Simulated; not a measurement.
## Li2O (Fm-3m): Li_i (8-fold void), q = 0

Aim: the structure, spin and electronic states of Li_i (8-fold void) in Li2O (Fm-3m) with charge 0. The model is a cell of 81 host atoms with 1 Li put in.

Method: plane-wave PAW DFT, PBEsol; relaxation and single points of a defect supercell.

This is a report of a sequence of runs, with most program output left out.

**1. Set-up**

The cell holds 82 atoms: 55 Li and 27 O. Cell: a = 9.712 Å, b = 9.712 Å, c = 9.712 Å, α = 60.0°, β = 60.0°, γ = 60.0°. It derives from Li2O (space group Fm-3m). Nearest the centre at fractional (0.167, 0.833, 0.833): Li82 at 0.00 Å, Li16 at 1.98 Å, Li53 at 1.98 Å, Li22 at 1.98 Å, Li26 at 1.98 Å, Li20 at 1.98 Å, Li79 at 1.98 Å, Li8 at 1.98 Å.

Screening for the image-charge correction: ε∞ = 2.94, ε0 = 7.44, from a response run on this crystal (DFPT, PBEsol) at that run's own cell.

The cell's shortest repeat is 9.7 Å.

The total moment is held at 1 μB.

**2. Relaxing the atoms, PBEsol**

Each atom starts 0.05 Å or so off its site in a random direction: a symmetric start keeps its symmetry, and would miss off-centre moves and Jahn–Teller distortions. Forces are taken at one point at (¼, ¼, ¼). The electron count is odd, so at least one spin is unpaired; this run locks the moment at 1 μB.

q0_M1.relax/input.yaml reads:

```yaml
crystal:
  lattice:
    - [0.0, 6.86718926, 6.86718926]
    - [6.86718926, 0.0, 6.86718926]
    - [6.86718926, 6.86718926, 0.0]
  atoms:
    - { symbol: Li, position: [0.25, 0.25, 0.25] }
    - { symbol: Li, position: [0.08333333, 0.08333333, 0.08333333] }
    - { symbol: O, position: [0.0, 0.0, 0.0] }
    - { symbol: Li, position: [0.25, 0.25, 0.58333333] }
    - { symbol: Li, position: [0.08333333, 0.08333333, 0.41666667] }
    - { symbol: O, position: [0.0, 0.0, 0.33333333] }
    - { symbol: Li, position: [0.25, 0.25, 0.91666667] }
    - { symbol: Li, position: [0.08333333, 0.08333333, 0.75] }
    - { symbol: O, position: [0.0, 0.0, 0.66666667] }
    - { symbol: Li, position: [0.25, 0.58333333, 0.25] }
    - { symbol: Li, position: [0.08333333, 0.41666667, 0.08333333] }
    - { symbol: O, position: [0.0, 0.33333333, 0.0] }
    - { symbol: Li, position: [0.25, 0.58333333, 0.58333333] }
    - { symbol: Li, position: [0.08333333, 0.41666667, 0.41666667] }
    - { symbol: O, position: [0.0, 0.33333333, 0.33333333] }
    - { symbol: Li, position: [0.25, 0.58333333, 0.91666667] }
    - { symbol: Li, position: [0.08333333, 0.41666667, 0.75] }
    - { symbol: O, position: [0.0, 0.33333333, 0.66666667] }
    - { symbol: Li, position: [0.25, 0.91666667, 0.25] }
    - { symbol: Li, position: [0.08333333, 0.75, 0.08333333] }
    - { symbol: O, position: [0.0, 0.66666667, 0.0] }
    - { symbol: Li, position: [0.25, 0.91666667, 0.58333333] }
    - { symbol: Li, position: [0.08333333, 0.75, 0.41666667] }
    - { symbol: O, position: [0.0, 0.66666667, 0.33333333] }
    - { symbol: Li, position: [0.25, 0.91666667, 0.91666667] }
    - { symbol: Li, position: [0.08333333, 0.75, 0.75] }
    - { symbol: O, position: [0.0, 0.66666667, 0.66666667] }
    - { symbol: Li, position: [0.58333333, 0.25, 0.25] }
    - { symbol: Li, position: [0.41666667, 0.08333333, 0.08333333] }
    - { symbol: O, position: [0.33333333, 0.0, 0.0] }
    - { symbol: Li, position: [0.58333333, 0.25, 0.58333333] }
    - { symbol: Li, position: [0.41666667, 0.08333333, 0.41666667] }
    - { symbol: O, position: [0.33333333, 0.0, 0.33333333] }
    - { symbol: Li, position: [0.58333333, 0.25, 0.91666667] }
    - { symbol: Li, position: [0.41666667, 0.08333333, 0.75] }
    - { symbol: O, position: [0.33333333, 0.0, 0.66666667] }
    - { symbol: Li, position: [0.58333333, 0.58333333, 0.25] }
    - { symbol: Li, position: [0.41666667, 0.41666667, 0.08333333] }
    - { symbol: O, position: [0.33333333, 0.33333333, 0.0] }
    - { symbol: Li, position: [0.58333333, 0.58333333, 0.58333333] }
    - { symbol: Li, position: [0.41666667, 0.41666667, 0.41666667] }
    - { symbol: O, position: [0.33333333, 0.33333333, 0.33333333] }
    - { symbol: Li, position: [0.58333333, 0.58333333, 0.91666667] }
    - { symbol: Li, position: [0.41666667, 0.41666667, 0.75] }
    - { symbol: O, position: [0.33333333, 0.33333333, 0.66666667] }
    - { symbol: Li, position: [0.58333333, 0.91666667, 0.25] }
    - { symbol: Li, position: [0.41666667, 0.75, 0.08333333] }
    - { symbol: O, position: [0.33333333, 0.66666667, 0.0] }
    - { symbol: Li, position: [0.58333333, 0.91666667, 0.58333333] }
    - { symbol: Li, position: [0.41666667, 0.75, 0.41666667] }
    - { symbol: O, position: [0.33333333, 0.66666667, 0.33333333] }
    - { symbol: Li, position: [0.58333333, 0.91666667, 0.91666667] }
    - { symbol: Li, position: [0.41666667, 0.75, 0.75] }
    - { symbol: O, position: [0.33333333, 0.66666667, 0.66666667] }
    - { symbol: Li, position: [0.91666667, 0.25, 0.25] }
    - { symbol: Li, position: [0.75, 0.08333333, 0.08333333] }
    - { symbol: O, position: [0.66666667, 0.0, 0.0] }
    - { symbol: Li, position: [0.91666667, 0.25, 0.58333333] }
    - { symbol: Li, position: [0.75, 0.08333333, 0.41666667] }
    - { symbol: O, position: [0.66666667, 0.0, 0.33333333] }
    - { symbol: Li, position: [0.91666667, 0.25, 0.91666667] }
    - { symbol: Li, position: [0.75, 0.08333333, 0.75] }
    - { symbol: O, position: [0.66666667, 0.0, 0.66666667] }
    - { symbol: Li, position: [0.91666667, 0.58333333, 0.25] }
    - { symbol: Li, position: [0.75, 0.41666667, 0.08333333] }
    - { symbol: O, position: [0.66666667, 0.33333333, 0.0] }
    - { symbol: Li, position: [0.91666667, 0.58333333, 0.58333333] }
    - { symbol: Li, position: [0.75, 0.41666667, 0.41666667] }
    - { symbol: O, position: [0.66666667, 0.33333333, 0.33333333] }
    - { symbol: Li, position: [0.91666667, 0.58333333, 0.91666667] }
    - { symbol: Li, position: [0.75, 0.41666667, 0.75] }
    - { symbol: O, position: [0.66666667, 0.33333333, 0.66666667] }
    - { symbol: Li, position: [0.91666667, 0.91666667, 0.25] }
    - { symbol: Li, position: [0.75, 0.75, 0.08333333] }
    - { symbol: O, position: [0.66666667, 0.66666667, 0.0] }
    - { symbol: Li, position: [0.91666667, 0.91666667, 0.58333333] }
    - { symbol: Li, position: [0.75, 0.75, 0.41666667] }
    - { symbol: O, position: [0.66666667, 0.66666667, 0.33333333] }
    - { symbol: Li, position: [0.91666667, 0.91666667, 0.91666667] }
    - { symbol: Li, position: [0.75, 0.75, 0.75] }
    - { symbol: O, position: [0.66666667, 0.66666667, 0.66666667] }
    - { symbol: Li, position: [0.166667, 0.833333, 0.833333] }
  host:
    repeats: [3, 3, 3]
    atoms:
      - { symbol: Li, position: [0.75, 0.75, 0.75] }
      - { symbol: Li, position: [0.25, 0.25, 0.25] }
      - { symbol: O, position: [0.0, 0.0, 0.0] }
basis:
  ecutwfc: 420
  xc_grid: 2
hamiltonian:
  xc: pbesol
  pseudopotentials: { kind: paw, paw: { folder: soft_1 }, xc_functional: pbe }
kpoints:
  mp_grid: { grid: [1, 1, 1], shift: [0.25, 0.25, 0.25] }
magnetization:
  spin_polarized: true
  initial_magnetization: 1
  spin_locking: { lock_magnetization: hard }
scf:
  occupations: { method: fixed }
  max_iter: 60
output:
  forces: true
  charged_corrections:
    epsilon: 2.94
    static_epsilon: 7.44
    defect_position: [0.166667, 0.833333, 0.833333]
relax:
  f_tol: 0.02
  max_steps: 80
  random_displacement: { amplitude: 0.05, seed: 910 }
checkpoint:
  write: "../q0_M1.relax.run"
  compress: false
  write_wavefunctions: true
  write_every: 100000
```

Run with:

```sh
$ dft run input.yaml --threads 4 --pin off --max-ram 7536MiB --backend cpu --events-out ev --progress --plain --runs-dir out
```

Elapsed: 3.1 min, on 4 threads of Arm Neoverse V2, shared host; peak memory 2 GiB.

Step by step:

```tsv
step	energy less that of the first step (eV)	largest force component (eV/Å)
1	0.0000	1.8914
2	-1.5060	0.8864
3	-2.0631	0.1612
4	-2.0542	0.2602
5	-2.0973	0.0207
6	-2.0981	0.0234
7	-2.1004	0.0288
8	-2.1013	0.0593
9	-2.1038	0.0308
10	-2.1064	0.0217
11	-2.1059	0.0497
12	-2.1075	0.0124
```

Relaxation steps 4, 11 were tried and not accepted.

The atoms that moved most (Å, from the sites as typed, ahead of the random displacement, the mean shift of all atoms taken out):

```tsv
atom	dx	dy	dz	length
Li8	0.087	-0.075	0.086	0.143
Li79	0.083	-0.078	-0.086	0.142
Li22	-0.084	-0.079	0.082	0.141
Li20	0.080	0.079	-0.082	0.139
Li26	-0.085	-0.070	-0.085	0.139
Li25	0.083	0.072	0.085	0.139
Li53	-0.083	0.077	0.080	0.138
Li16	-0.082	0.075	-0.082	0.138
```

The largest force component ends at 0.0124 eV/Å, within the tolerance of 0.02 eV/Å. The energy fell by 2.11 eV, counted from the randomly displaced start.

Neighbours of Li82 at the end:

```tsv
atom	distance (Å)
Li8	2.118
Li79	2.119
Li25	2.121
Li22	2.121
Li26	2.122
Li20	2.124
Li53	2.126
Li16	2.128
O9	2.160
O48	2.170
```

**3. Single point on the relaxed structure**

Defect states can disperse in a cell of this size, so the energy is taken again at a 2×2×2 shifted mesh, on the relaxed structure. This run also reports how far each state near the gap is spread, and the spin density at the nuclei.

The sampling is now a 2×2×2 shifted mesh.

q0_M1.point/input.yaml reads:

```yaml
crystal:
  checkpoint: "../q0_M1.relax.run"
  host: checkpoint
basis:
  ecutwfc: 420
  xc_grid: 2
hamiltonian:
  xc: pbesol
  pseudopotentials: { kind: paw, paw: { folder: soft_1 }, xc_functional: pbe }
kpoints:
  mp_grid: { grid: [2, 2, 2], shift: [0.5, 0.5, 0.5] }
magnetization:
  spin_polarized: true
  initial_magnetization: 1
  spin_locking: { lock_magnetization: hard }
scf:
  occupations: { method: fermi_dirac, width: 0.01 }
  max_iter: 60
output:
  forces: true
  eigenvalues: true
  charged_corrections:
    epsilon: 2.94
    static_epsilon: 7.44
    defect_position: [0.166667, 0.833333, 0.833333]
  eigenstates: { localisation: true }
  populations: true
  efg: {}
checkpoint:
  read: "../q0_M1.relax.run"
  write: "../q0_M1.point.run"
  compress: false
  write_wavefunctions: false
  write_every: 100000
```

It took 2.2 min on 4 threads; peak memory 3.4 GiB; 8.4 min of CPU time.

Under PBEsol at a 2×2×2 shifted mesh the largest force component on this structure is 0.18 eV/Å, so it isn't at rest in these settings.

States next to the filling edge at the first k-point, on the run's own zero (eigenstates.tsv). The participation number counts the atoms that a state is spread over, of 82; bands count from 0.

```tsv
spin	band	energy (eV)	occupation	participation	largest share on	share
down	157	2.677	1.00	24.0	O39	0.08
down	158	2.746	1.00	35.5	O12	0.04
down	159	2.748	1.00	34.9	O78	0.05
down	160	2.753	1.00	32.6	O60	0.06
down	161	2.955	1.00	33.2	O69	0.05
down	162	2.955	1.00	33.2	O69	0.04
down	163	8.556	0.00	74.5	Li38	0.02
down	164	8.615	0.00	77.0	Li59	0.02
down	165	8.628	0.00	75.7	Li22	0.02
down	166	8.760	0.00	73.0	Li29	0.02
down	167	9.122	0.00	76.9	Li38	0.02
up	158	2.747	1.00	35.6	O12	0.04
up	159	2.747	1.00	33.9	O78	0.05
up	160	2.751	1.00	34.0	O60	0.05
up	161	2.957	1.00	33.2	O69	0.05
up	162	2.957	1.00	33.2	O69	0.04
up	163	8.314	1.00	65.0	Li38	0.03
up	164	8.458	0.00	73.5	Li7	0.02
up	165	8.476	0.00	75.4	Li79	0.02
up	166	8.613	0.00	72.7	Li29	0.02
up	167	8.926	0.00	76.5	Li38	0.02
up	168	9.033	0.00	76.2	Li22	0.02
```

Valence electrons by atom (Löwdin), nearest atoms first, with the excess over far atoms of the same element, which can also hold differences between inequivalent host sites (the log counts sites from 0):

```tsv
atom	distance from the centre (Å)	electrons	excess
Li82	0.01	2.315	0.031
Li22	2.12	2.288	0.004
Li53	2.12	2.288	0.003
Li26	2.12	2.286	0.002
Li16	2.12	2.290	0.006
Li25	2.12	2.286	0.001
Li8	2.12	2.291	0.007
Li20	2.13	2.288	0.003
```

The atoms' spheres hold 0.10 of the 1 μB, none over 0.01 μB.

Isotropic hyperfine couplings from the contact spin densities (Fermi contact term with core polarisation, no dipolar part), the largest:

```tsv
atom	isotope	distance from the centre (Å)	contact spin density (e/Å³)	A (MHz)
O9	17O	2.16	0.353	-31.7
O48	17O	2.17	0.338	-30.3
O51	17O	5.09	0.231	-20.8
O75	17O	5.10	0.229	-20.6
O69	17O	6.86	0.215	-19.3
O63	17O	5.10	0.206	-18.5
O6	17O	5.11	0.205	-18.4
O42	17O	5.09	0.200	-18.0
O66	17O	5.10	0.200	-17.9
O72	17O	5.10	0.173	-15.5
```

**4. A variation**

A result that moves with a numerical setting isn't converged in it, so settings are changed against the first run's last step.

q0_M1.try0/input.yaml reads:

```yaml
crystal:
  lattice:
    - [0.0, 6.86718926, 6.86718926]
    - [6.86718926, 0.0, 6.86718926]
    - [6.86718926, 6.86718926, 0.0]
  atoms:
    - { symbol: Li, position: [0.24938678, 0.24979097, 0.25118645] }
    - { symbol: Li, position: [0.0825776, 0.08461353, 0.08503923] }
[... 5 atom lines left out ...]
    - { symbol: Li, position: [0.07736688, 0.10120252, 0.74538321] }
    - { symbol: O, position: [0.00848931, -0.00945034, 0.67633396] }
[... 6 atom lines left out ...]
    - { symbol: Li, position: [0.25504484, 0.56578521, 0.92287228] }
[... 3 atom lines left out ...]
    - { symbol: Li, position: [0.07693739, 0.74392396, 0.10164378] }
[... 1 atom line left out ...]
    - { symbol: Li, position: [0.25594486, 0.92204304, 0.56629262] }
[... 2 atom lines left out ...]
    - { symbol: Li, position: [0.2549761, 0.92346616, 0.92256548] }
    - { symbol: Li, position: [0.07779595, 0.74255816, 0.74564821] }
[... 9 atom lines left out ...]
    - { symbol: O, position: [0.32731062, -0.00689371, 0.67347494] }
[... 11 atom lines left out ...]
    - { symbol: O, position: [0.32385487, 0.67610843, -0.00846686] }
[... 4 atom lines left out ...]
    - { symbol: Li, position: [0.43370781, 0.74406537, 0.74446475] }
[... 25 atom lines left out ...]
    - { symbol: Li, position: [0.89835889, 0.92191887, 0.92403985] }
[... 2 atom lines left out ...]
    - { symbol: Li, position: [0.16561549, 0.83415678, 0.83378439] }
  host:
    repeats: [3, 3, 3]
    atoms:
      - { symbol: Li, position: [0.75, 0.75, 0.75] }
      - { symbol: Li, position: [0.25, 0.25, 0.25] }
      - { symbol: O, position: [0.0, 0.0, 0.0] }
basis:
  ecutwfc: 420
  xc_grid: 2
hamiltonian:
  xc: pbesol
  pseudopotentials: { kind: paw, paw: { folder: soft_1 }, xc_functional: pbe }
kpoints:
  mp_grid: { grid: [1, 1, 1], shift: [0.0, 0.0, 0.0] }
magnetization:
  spin_polarized: true
  initial_magnetization: 1
  spin_locking: { lock_magnetization: hard }
scf:
  occupations: { method: tetrahedron }
  max_iter: 60
output:
  forces: true
  eigenvalues: true
  charged_corrections:
    epsilon: 2.94
    static_epsilon: 7.44
    defect_position: [0.166667, 0.833333, 0.833333]
```

It took 13 s on 4 threads; peak memory 1.2 GiB; 50 s of CPU time.

The change under test: scf.occupations.method = "fermi_dirac" (was "fixed"), scf.occupations.width = 0.1, kpoints.mp_grid.shift = [0.0, 0.0, 0.0] (was [0.25, 0.25, 0.25]), scf.occupations.width = null (was 0.1) and scf.occupations.method = "tetrahedron" (was "fermi_dirac"). Keys that steer the run, such as step limits, occupations and the start, can differ too, as the input shows.

The energy moves by 0.287 eV against the sound run on this structure.

From the caveats of place-levels on the PBEsol run of this state at a 2×2×2 shifted mesh, each cut to its opening words:

- charge 0 (1 μB): its displacements don't fall off away from the defect: farther atoms stand 0.02 Å off the host's places
- charge 0 (1 μB): its moments are held at its close (magnetization.spin_locking), by a field of 0.040 eV a Bohr magneton, and its energy and levels are of the state that this [...]

The largest force, 0.15 eV/Å, shows that the atoms would still move at this level, mesh and basis.

**5. Summary of results**

```
charge                                                                 : 0
total moment                                                           : 1.00 μB, locked in the input
energy gained in the first finished relaxation of this state as set up : 2.11 eV, from the start as set up
largest displacement from the places given at the start                : 0.14 Å
neighbours of Li82                                                     : Li 2.12, Li 2.12, Li 2.12, Li 2.12, Li 2.12, Li 2.12, Li 2.13, Li 2.13, O 2.16, O 2.17 Å
states at the filling edge                                             : highest filled above lowest empty
```

What this shows: At charge 0 the cell relaxes by 2.11 eV from its start (a figure that depends in part on that start) in its first finished relaxation; after the last one (PBEsol) atoms stand up to 0.14 Å from the places given at the start. place-levels (PBEsol) holds charge 0 at 1 μB, and puts (+1/0) at 4.91 eV and (0/−1) at 5.06 eV (with band filling) above the valence top, with a gap of 4.88 eV. The energy fell by 2.107 eV from the randomly displaced start; against the sites as typed, Li8 ends farthest off, by 0.14 Å, once the mean shift is taken out. Under PBEsol at a 2×2×2 shifted mesh, the highest filled level lies above the lowest empty one, over k-points or spin channels, under a smearing of 0.01 eV. Under PBEsol the spin or a carrier reads as spread out; as far as it is, those hyperfine couplings shrink as the cell grows and aren't those of a centre alone. Limits: PBEsol makes the gap too small and tends to spread out bound carriers; force components of up to 0.18 eV/Å remain in a run at the final settings.

[Logs are printed without paths, hosts, clocks, repeated set-up lines and the standing remarks that a program may print on its own settings, such as how far it seeks lower states.]

[Hosts, paths, dates, database ids (printed as entryN), source tags and the programs' standing remarks are cut or masked in the printed files.]

[A defect's name tells the site on which it was built; relaxed atoms can leave that site.]

[For some hosts the program warned that the k-mesh of the response run may be too coarse for force constants and the static dielectric constant; such warnings are not shown here.]
